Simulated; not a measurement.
# Li2O (Fm-3m), small polaron or free hole, part 3 of 3

Aim: find out whether an added hole stays on a pair of O atoms pulled together in Li2O (Fm-3m) by distorting the lattice there, how its energy compares with the band edge, and how the answer depends on the level of theory. The model is a cell of 81 host atoms.

Plane-wave PAW DFT, PBEsol+U; relaxation of all atoms of a supercell at fixed charge in a uniform background; PAW set soft_1.

So far. Step 4 (States in the gap, PBEsol+U (5 eV)): Uncorrected and at zero smearing, the relaxed cell lies 0.39 eV below the carrier in the undistorted cell. Step 5 (Placing the level against the band edges): Counted from the neutral cell, this state lies 0.07 eV below a free hole at the valence top.

## 6. Koopmans check

Level of this step: place-levels on PBEsol+U runs: charge-transition levels and formation energies with image-charge correction and potential alignment at the atomic sites; PAW set soft_1.

With the atoms held, the hole is filled again. If the energy is linear in the filling of the trapped state, its one-particle level equals the difference of the two total energies; the miss tells whether the cure for self-interaction is too weak or too strong.

File vertical.U5.yaml:

```yaml
host:
  run: host.U5.run
states: [qp1_M1_trap.U5.run, q0_ideal.U5.run, q0_M2_trap.U5.run]
geometry_from:
  qp1_M1_trap.U5.run: qp1_M1_trap.U5relax.run
  q0_ideal.U5.run: q0_ideal.U5relax.run
  q0_M2_trap.U5.run: q0_M2_trap.U5relax.run
  qp1_M1_trap.U5.at_q0.run: qp1_M1_trap.U5relax.run
chemical_potentials: {}
epsilon: 2.94
static_epsilon: 7.44
vertical:
  - { from: qp1_M1_trap.U5.run, to: qp1_M1_trap.U5.at_q0.run, alignment: { sites: { defect_position: [0.5, 0.333333, 0.666667] } } }
```

Run with:

```bash
$ dft place-levels vertical.U5.yaml -- --threads 4 --pin off --max-ram 9420MiB
```

Numbers of over 12 decimals in the logs are rounded to 6 here.

Output:

```text
[...]
(+1/0) 0.066 eV above the valence edge, 6.424 eV under the conduction edge
formation energy of charge +1: -0.066 eV with the Fermi level at the valence edge
formation energy of charge 0: -0.000 eV with the Fermi level at the valence edge
vertical +1 to 0: -4.806 eV against the conduction edge, +1.685 eV against the valence edge
  from vertical[0].from (qp1_M1_trap.U5.run) to vertical[0].to (qp1_M1_trap.U5.at_q0.run): correction +0.192 eV (with +0.000 eV of the moments' energy among images, +0.091 omitted), at epsilon 2.94, the first's at 7.44; [...]
  one-particle level at charge +1: +1.146 eV over the valence edge, correction -0.644 eV
  of that level: its mesh has one k-point along a cell vector, or a list of points, so that it can be tenths of an eV off: output.eigenstates.nscf_kmesh removes part of the error, and two divisions an axis in kpoints.mp_grid remove most of it
  one-particle level at charge 0: +2.267 eV over the valence edge, correction +1.027 eV
[...]
edges by pbesol, gap 6.491 eV; the host is sampled to repeats of 9.71 Å
  the defect's cells are sampled to repeats of 9.71 Å, like sampling
[...]
charge +1: by its potential at epsilon 2.94 it stands at 0.666 0.333 0.667, with an rms radius of about 0.3 Å (0.3 0.0 0.0 Å across the planes of the cell's vectors)
  charge 0: +0.000 eV for its dipole among its images, +0.000 omitted
[...]
of vertical[0].from (qp1_M1_trap.U5.run): the far atoms show a dipole or second moment of the defect's charge, for which the correction takes or leaves out 0.091 eV: further moments aren't read, and the relaxed atoms' own pattern can pass for one, so [...]
  of vertical[0].to (qp1_M1_trap.U5.at_q0.run): its alignment with the state that the transition is formed from at atomic sites is doubtful: the mean over the far sites moves by +0.0753 eV from their farther parts to their nearer, more than 0.05 eV. [...]
```

Run time: 0.27 s. Hardware: 4 threads of Arm Neoverse V2, shared host.

For the trial state:

```
vertical level from total energies (eV)  its correction (eV)  one-particle level at charge +1 (eV)  at charge 0 (eV)
                                   1.68                 0.19                                  1.15              2.27
```

All above the valence top and corrected for the images. The level at charge +1 misses the vertical level by 0.54 eV, less than the image corrections that enter it (-0.64 eV on the one-particle level, 0.19 eV on the vertical one), so the test is rough.

## 7. Relaxing again with PBEsol+U (4 eV)

U goes from 5.0 to 4.0 eV, from the same distorted start, to see how the trapping follows it. The final points of this step sample the zone centre alone, those of the first one point at (¼, ¼, ¼).

File qp1_M1_trap.U4relax/input.yaml:

```yaml
crystal:
  lattice:
    - [0.0, 6.86718926, 6.86718926]
    - [6.86718926, 0.0, 6.86718926]
    - [6.86718926, 6.86718926, 0.0]
  atoms:
    - { symbol: Li, position: [0.25, 0.25, 0.25] }
    - { symbol: Li, position: [0.083333, 0.083333, 0.083333] }
[... 28 atom lines left out ...]
    - { symbol: Li, position: [0.583333, 0.25, 0.583333] }
[... 2 atom lines left out ...]
    - { symbol: Li, position: [0.583333, 0.25, 0.916667] }
[... 9 atom lines left out ...]
    - { symbol: Li, position: [0.416667, 0.416667, 0.75] }
    - { symbol: O, position: [0.392018, 0.333333, 0.666667], spin: 0.5 }
[... 16 atom lines left out ...]
    - { symbol: Li, position: [0.75, 0.083333, 0.75] }
[... 9 atom lines left out ...]
    - { symbol: O, position: [0.607982, 0.333333, 0.666667], spin: 0.5 }
[... 8 atom lines left out ...]
    - { symbol: O, position: [0.666667, 0.666667, 0.666667] }
  host:
    repeats: [3, 3, 3]
    atoms:
      - { symbol: Li, position: [0.75, 0.75, 0.75] }
      - { symbol: Li, position: [0.25, 0.25, 0.25] }
      - { symbol: O, position: [0.0, 0.0, 0.0] }
total_charge: 1
basis:
  ecutwfc: 420
  xc_grid: 2
hamiltonian:
  xc: pbesol
  hubbard:
    sites: [{ species: O, l: p, u_eff: 4.0 }]
    projectors: ortho-atomic
  pseudopotentials: { kind: paw, paw: { folder: soft_1 }, xc_functional: pbe }
kpoints:
  mp_grid: { grid: [1, 1, 1] }
magnetization:
  spin_polarized: true
  initial_magnetization: 1
  spin_locking: { lock_magnetization: hard }
scf:
  occupations: { method: fixed }
  max_iter: 100
output:
  forces: true
  charged_corrections:
    epsilon: 2.94
    static_epsilon: 7.44
    defect_position: [0.5, 0.333333, 0.666667]
relax:
  f_tol: 0.02
  max_steps: 60
  random_displacement: { amplitude: 0.02, seed: 9086 }
checkpoint:
  write: "../qp1_M1_trap.U4relax.run"
  compress: false
  write_wavefunctions: true
  write_every: 100000
```

Run with:

```bash
$ dft run input.yaml --threads 4 --pin off --max-ram 9420MiB --backend cpu --events-out ev --progress --plain --runs-dir out
```

The job ended after 3.2 min (4 threads; peak memory 1.3 GiB).

The relaxation took 20 steps and gained 3.45 eV from the distorted start.

From the single point at the end of this step. The sizes of the moments in the atoms' spheres add to about 1.0 μB, shared by about 28 atoms in effect: the carrier has spread out.

No level is given here: the program refused to align this charged cell with the host.

## 8. Relaxing again with PBEsol+U (2 eV)

U goes from 4.0 to 2.0 eV, from the same distorted start, to see how the trapping follows it. The final points of this step sample the zone centre alone, those of the first one point at (¼, ¼, ¼).

qp1_M1_trap.U2relax/input.yaml, as its differences from qp1_M1_trap.U4relax/input.yaml of step 7:

```diff
@@ -34,3 +34,3 @@
   hubbard:
-    sites: [{ species: O, l: p, u_eff: 4.0 }]
+    sites: [{ species: O, l: p, u_eff: 2.0 }]
     projectors: ortho-atomic
@@ -57,3 +57,3 @@
 checkpoint:
-  write: "../qp1_M1_trap.U4relax.run"
+  write: "../qp1_M1_trap.U2relax.run"
   compress: false
```

It took 95 s on 4 threads; peak memory 1.3 GiB.

The relaxation took 10 steps and gained 3.69 eV from the distorted start.

From the single point at the end of this step. The sizes of the moments in the atoms' spheres add to about 1.0 μB, shared by about 28 atoms in effect: the carrier has spread out.

No level is given here: the program refused to align this charged cell with the host.

## 9. Relaxing again with PBEsol

As a control, the same structure relaxes without exact exchange or U. The start is the structure of PBEsol+U (5 eV). The final points of this step sample the zone centre alone, those of the first one point at (¼, ¼, ¼).

File qp1_M1_trap.semirelax/input.yaml:

```yaml
crystal:
  checkpoint: "../qp1_M1_trap.U5relax.run"
  host: checkpoint
total_charge: 1
basis:
  ecutwfc: 420
  xc_grid: 2
hamiltonian:
  xc: pbesol
  pseudopotentials: { kind: paw, paw: { folder: soft_1 }, xc_functional: pbe }
kpoints:
  mp_grid: { grid: [1, 1, 1] }
magnetization:
  spin_polarized: true
  initial_magnetization: 1
  spin_locking: { lock_magnetization: hard }
scf:
  occupations: { method: fermi_dirac, width: 0.01 }
  max_iter: 100
output:
  forces: true
  charged_corrections:
    epsilon: 2.94
    static_epsilon: 7.44
    defect_position: [0.5, 0.333333, 0.666667]
relax:
  f_tol: 0.02
  max_steps: 60
  escape_saddle: false
checkpoint:
  write: "../qp1_M1_trap.semirelax.run"
  compress: false
  write_wavefunctions: true
  write_every: 100000
```

The job ended after 37 s (4 threads; peak memory 1.3 GiB).

The relaxation took 4 steps and gained 0.68 eV.

From the single point at the end of this step. The sizes of the moments in the atoms' spheres add to about 0.9 μB, shared by about 28 atoms in effect: the carrier has spread out.

No level is given here: the program refused to align this charged cell with the host.

## 10. Relaxing again with r2SCAN

As a control, the same structure relaxes without exact exchange or U. The start is the structure of PBEsol+U (5 eV). The final points of this step sample the zone centre alone, those of the first one point at (¼, ¼, ¼).

qp1_M1_trap.scanrelax/input.yaml, as its differences from qp1_M1_trap.semirelax/input.yaml of step 9:

```diff
@@ -5,7 +5,7 @@
 basis:
-  ecutwfc: 420
+  ecutwfc: 500
   xc_grid: 2
 hamiltonian:
-  xc: pbesol
-  pseudopotentials: { kind: paw, paw: { folder: soft_1 }, xc_functional: pbe }
+  xc: r2scan
+  pseudopotentials: { kind: paw, paw: { folder: soft_1 } }
 kpoints:
@@ -30,3 +30,3 @@
 checkpoint:
-  write: "../qp1_M1_trap.semirelax.run"
+  write: "../qp1_M1_trap.scanrelax.run"
   compress: false
```

Elapsed: 2.8 min, on 4 threads; peak memory 1.7 GiB.

The relaxation took 6 steps and gained 0.60 eV.

From the single point at the end of this step. The sizes of the moments in the atoms' spheres add to about 1.0 μB, shared by about 28 atoms in effect: the carrier has spread out.

No level is given here: the program refused to align this charged cell with the host.

## 11. A neutral triplet from the same start, PBEsol+U (5 eV)

An electron added to the trapped hole gives a neutral cell with two parallel spins, the model of a self-trapped exciton. It is relaxed from the same distorted start.

File q0_M2_trap.U5relax/input.yaml:

```yaml
crystal:
  lattice:
    - [0.0, 6.86718926, 6.86718926]
    - [6.86718926, 0.0, 6.86718926]
    - [6.86718926, 6.86718926, 0.0]
  atoms:
    - { symbol: Li, position: [0.25, 0.25, 0.25] }
    - { symbol: Li, position: [0.083333, 0.083333, 0.083333] }
[... 28 atom lines left out ...]
    - { symbol: Li, position: [0.583333, 0.25, 0.583333] }
[... 2 atom lines left out ...]
    - { symbol: Li, position: [0.583333, 0.25, 0.916667] }
[... 9 atom lines left out ...]
    - { symbol: Li, position: [0.416667, 0.416667, 0.75] }
    - { symbol: O, position: [0.392018, 0.333333, 0.666667], spin: 1.0 }
[... 16 atom lines left out ...]
    - { symbol: Li, position: [0.75, 0.083333, 0.75] }
[... 9 atom lines left out ...]
    - { symbol: O, position: [0.607982, 0.333333, 0.666667], spin: 1.0 }
[... 8 atom lines left out ...]
    - { symbol: O, position: [0.666667, 0.666667, 0.666667] }
  host:
    repeats: [3, 3, 3]
    atoms:
      - { symbol: Li, position: [0.75, 0.75, 0.75] }
      - { symbol: Li, position: [0.25, 0.25, 0.25] }
      - { symbol: O, position: [0.0, 0.0, 0.0] }
basis:
  ecutwfc: 420
  xc_grid: 2
hamiltonian:
  xc: pbesol
  hubbard:
    sites: [{ species: O, l: p, u_eff: 5.0 }]
    projectors: ortho-atomic
  pseudopotentials: { kind: paw, paw: { folder: soft_1 }, xc_functional: pbe }
kpoints:
  mp_grid: { grid: [1, 1, 1] }
magnetization:
  spin_polarized: true
  initial_magnetization: 2
  spin_locking: { lock_magnetization: hard }
scf:
  occupations: { method: fixed }
  max_iter: 100
output:
  forces: true
  charged_corrections:
    epsilon: 2.94
    static_epsilon: 7.44
    defect_position: [0.5, 0.333333, 0.666667]
relax:
  f_tol: 0.02
  max_steps: 60
  random_displacement: { amplitude: 0.02, seed: 9088 }
checkpoint:
  write: "../q0_M2_trap.U5relax.run"
  compress: false
  write_wavefunctions: true
  write_every: 100000
```

Run time: 3.9 min. Hardware: 4 threads; peak memory 1.3 GiB.

The triplet lies 6.11 eV above the ground state, against a gap of 6.49 eV; 90 % of its moment in the spheres lies within 3.2 Å of O72.

## 12. All levels of theory side by side

```
level of theory    atoms                k-points  gap (eV)  atoms that share the moment  localised  energy against the free hole (eV)  Koopmans miss (eV)  time for the trial state
PBEsol+U (5 eV)  relaxed  one point at (¼, ¼, ¼)      6.49                          1.3        yes                              -0.07               -0.54                   4.5 min
PBEsol+U (4 eV)  relaxed   the zone centre alone         -                     about 28         no                                  -                   -                   3.4 min
PBEsol+U (2 eV)  relaxed   the zone centre alone         -                     about 28         no                                  -                   -                   1.8 min
         PBEsol  relaxed   the zone centre alone         -                     about 28         no                                  -                   -                      55 s
         r2SCAN  relaxed   the zone centre alone         -                     about 28         no                                  -                   -                   3.2 min
```

## 13. Results

```json
{"carrier localised (PBEsol+U (5 eV))": "yes", "carrier localised (PBEsol+U (4 eV))": "no", "carrier localised (PBEsol+U (2 eV))": "no", "carrier localised (PBEsol)": "no", "carrier localised (r2SCAN)": "no", "energy of the hole against its band edge (PBEsol+U (5 eV))": "-0.07 eV", "triplet over the ground state (PBEsol+U (5 eV))": "6.11 eV"}
```

With PBEsol+U (5 eV) the hole is localised, mostly on O72, and lies within 0.1 eV of the free carrier (-0.07 eV), too close to call. The pair of the trial did not stay bound. Among the unlike neighbours of O72, the distance changes most, or as much as any, to Li44, from 1.98 to 2.25 Å (PBEsol+U (5 eV)). The answer hangs on the method: localised after relaxing with PBEsol+U (5 eV), spread with PBEsol+U (4 eV), PBEsol+U (2 eV), PBEsol and r2SCAN. Semilocal functionals favour spread carriers, so their answer alone decides nothing. The Koopmans misses (0.54 eV with PBEsol+U (5 eV)) allow no firm verdict on self-interaction, since a miss is smaller than the correction that enters it. The triplet lies 6.11 eV above the ground state, against a gap of 6.49 eV; 90 % of its moment in the spheres lies within 3.2 Å of O72. The point with the carrier in the undistorted cell ran without the search for lower states. The rows differ in their k-points too, so differences between them mix the functional with the sampling. One trial site was relaxed, so another site or form can lie lower. Keep in mind: one k-point off the zone centre stands for the whole zone; gap and trapping depend on the U chosen (O p 5.0 eV).

[Logs are printed without paths, hosts, clocks, repeated set-up lines and the standing remarks that a program may print on its own settings, such as how far it seeks lower states.]

[Hosts, paths, dates, database ids (printed as entryN), source tags and the programs' standing remarks are cut or masked in the printed files.]

[For some hosts the program warned that the k-mesh of the response run may be too coarse for force constants and the static dielectric constant; such warnings are not shown here.]
